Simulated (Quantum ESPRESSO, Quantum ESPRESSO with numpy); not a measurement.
## BaO2: electron mobility, acoustic against temperature, fitted and tested on a withheld row

System: BaO2, 1 Ba and 2 O in the cell, space group Cmmm. Cell as run: a = 3.929, b = 3.929, c = 3.460 Å, angles 90.0, 90.0, 120.3°, 3 atoms. From the study “What limits the mobility in BaO2”.

Method: DFT LDA, scalar-relativistic, plane waves, GBRV ultrasoft pseudopotentials (Quantum ESPRESSO 7.5). Settings shared by all rows: cutoff 45 Ry, fixed occupations. The continuum model cannot tell whether a carrier traps itself on a few atoms, as holes do in many halides and oxides. Two models stand side by side: the polaron model dresses the carrier and counts polar modes alone, while the relaxation-time model keeps the bare mass and adds acoustic and impurity scattering, so their mobilities need not agree. Hellwarth's formula also reads low where kT is well under the phonon energy, by about 3kT/2ħω. These are closed-form models on parabolic, isotropic bands, good for trends.

Models at n = N_ionised = 1e16 cm^-3; no intervalley or optical deformation scattering.

Computed values, one withheld:

```csv
temperature (K),"electron mobility, acoustic (cm²/Vs)"
100,49800
150,27100
200,17600
300,9590
400,6230
500,?
700,2690
```

Fit the rows given and predict the electron mobility, acoustic at temperature = 500 K.

**Law.** Phonon-limited mobilities often follow a power of the temperature over a limited range, a straight line of ln μ against ln T. Only rows from 200 K up are used. In symbols, ln μ = c0 + c1 ln T, with electron mobility, acoustic in cm²/Vs.

**Fit.** Least squares on 4 rows: the means are 5.88617 for ln T and 8.89465 for ln μ; the sums about the means are Sxx = 0.832076 and Sxy = -1.24765. So c1 = Sxy/Sxx = -1.4994 and c0 = 8.89465 − c1 × 5.88617 = 17.721.

| temperature (K) | ln T | ln μ | computed | fit | computed − fit |
| --- | --- | --- | --- | --- | --- |
| 200 | 5.2983 | 9.7757 | 17600 | 17618.9 | -18.9 |
| 300 | 5.7038 | 9.1685 | 9590 | 9592.4 | -2.4 |
| 400 | 5.9915 | 8.7371 | 6230 | 6231.3 | -1.3 |
| 700 | 6.5511 | 7.8973 | 2690 | 2692.6 | -2.6 |

The exponent is c1 = -1.5, so μ goes as T^-1.5 over this range. This recovers the T^(−3/2) law that the deformation-potential formula has built in.

**Prediction.** At temperature = 500 K, ln T = 6.2146, the fit gives ln μ = 8.4028, so the law predicts 4459.7 cm²/Vs. The computed value is 4460 cm²/Vs, within one unit of its last digit of the prediction. The row lies between fitted rows, so this is an interpolation.

Measured cost of this study's runs, whether or not they are used above (LDA, BaO2, 3 atoms, cutoff 45 Ry), on shared hosts:

| program | run | k-mesh | dense mesh | hardware | runs | wall time |
| --- | --- | --- | --- | --- | --- | --- |
| Quantum ESPRESSO's pw.x | SCF | 6×6×6 | – | 4 MPI ranks of Arm Neoverse V2 | 1 | 6.6 s |
| Quantum ESPRESSO's pw.x | cell relaxation | 8×8×6 | – | 4 MPI ranks of Arm Neoverse V2 | 1 | 2.5 min |
| Quantum ESPRESSO's pw.x | SCF | 8×8×6 | – | 4 MPI ranks of Arm Neoverse V2 | 1 | 8.7 s |
| Quantum ESPRESSO's pw.x | states at fixed density | 12×12×12 | 12×12×12 | 4 MPI ranks of Arm Neoverse V2 | 1 | 19 s |
| Quantum ESPRESSO's pw.x | bands at fixed density | – | – | 4 MPI ranks of Arm Neoverse V2 | 10 | 1.2 to 16 s each |
| Quantum ESPRESSO's pw.x | relaxation of atoms | 6×6×6 | – | 4 MPI ranks of Arm Neoverse V2 | 8 | 7.4 to 18 s each |
| Quantum ESPRESSO's ph.x | phonons by linear response | 8×8×6 | – | 4 MPI ranks of Arm Neoverse V2 | 1 | 2.7 min |
| Quantum ESPRESSO's dynmat.x | zone-centre modes, IR and Raman | 8×8×6 | – | 1 thread of Arm Neoverse V2 | 3 | 0.47 s each |

Each time is that of one step. Some steps read the files of earlier runs, which need not all be listed here.

[Launcher and loader lines and one remark on files are left out of these logs.]

[Logs are printed without paths, hosts, clocks, repeated set-up lines and the standing remarks that a program may print on its own settings, such as how far it seeks lower states.]

[Hosts, paths, dates, database ids (printed as entryN), source tags and the programs' standing remarks are cut or masked in the printed files.]
